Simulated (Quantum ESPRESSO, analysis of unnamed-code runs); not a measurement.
Records of electronic-structure calculations.

## MgO (Fm-3m):H_O (+1), modes by finite differences (Quantum ESPRESSO)

The cell holds 54 atoms: 27 Mg, 26 O and 1 H. Cell: a = 8.828 Å, b = 8.828 Å, c = 8.828 Å, α = 60.0°, β = 60.0°, γ = 60.0°. It derives from MgO. Nearest the centre at fractional (0.500, 0.500, 0.500): H28 at 0.01 Å, Mg35 at 2.17 Å, Mg51 at 2.17 Å, Mg33 at 2.17 Å, Mg47 at 2.17 Å, Mg29 at 2.18 Å, Mg45 at 2.18 Å, O16 at 2.91 Å. The cell carries charge +1.

| Item | Value |
| --- | --- |
| method | Quantum ESPRESSO plane-wave DFT, LDA, GBRV 1.5 LDA potentials; relaxation of all atoms of a defect supercell at fixed charge in a uniform background (and 2 further levels or steps) |
| program | Quantum ESPRESSO 7.5 and analysis of the unnamed code runs 0.2.0 |
| settings of one run | cutoff 612.256 eV, 221 bands, valence H: 1.0, Mg: 10.0, O: 6.0 e, potential kinds H: us, Mg: us, O: us, LDA form PZ81 |
| cost | 43 runs, 20 min in all on 4 MPI ranks of Arm Neoverse V1, shared host (the runs of this entry) |
| notes | The cell carries charge +1 in a uniform background. Limits: harmonic modes at zero temperature, one cell at the zone centre, and LDA’s own bond lengths, which move frequencies by a few per cent; hydrogen in a bridge or a short hydrogen bond is strongly anharmonic, and modes on the outer displaced atoms depend on the cut. |
| atoms displaced | 7 |
| highest modes | 981 (2 modes), 979, 457, 418 (3 modes) cm⁻¹ |
| highest mode lies on | H28, share 1.00 |

The highest mode lies at 981 cm⁻¹, with a share of 1.00 on H28. In the relaxed cell the nearest neighbours of H28 are Mg47 at 2.17 Å, Mg35 at 2.17 Å and Mg45 at 2.17 Å.

[Hosts, paths, dates, database ids (printed as entryN), source tags and the programs' standing remarks are cut or masked in the printed files.]
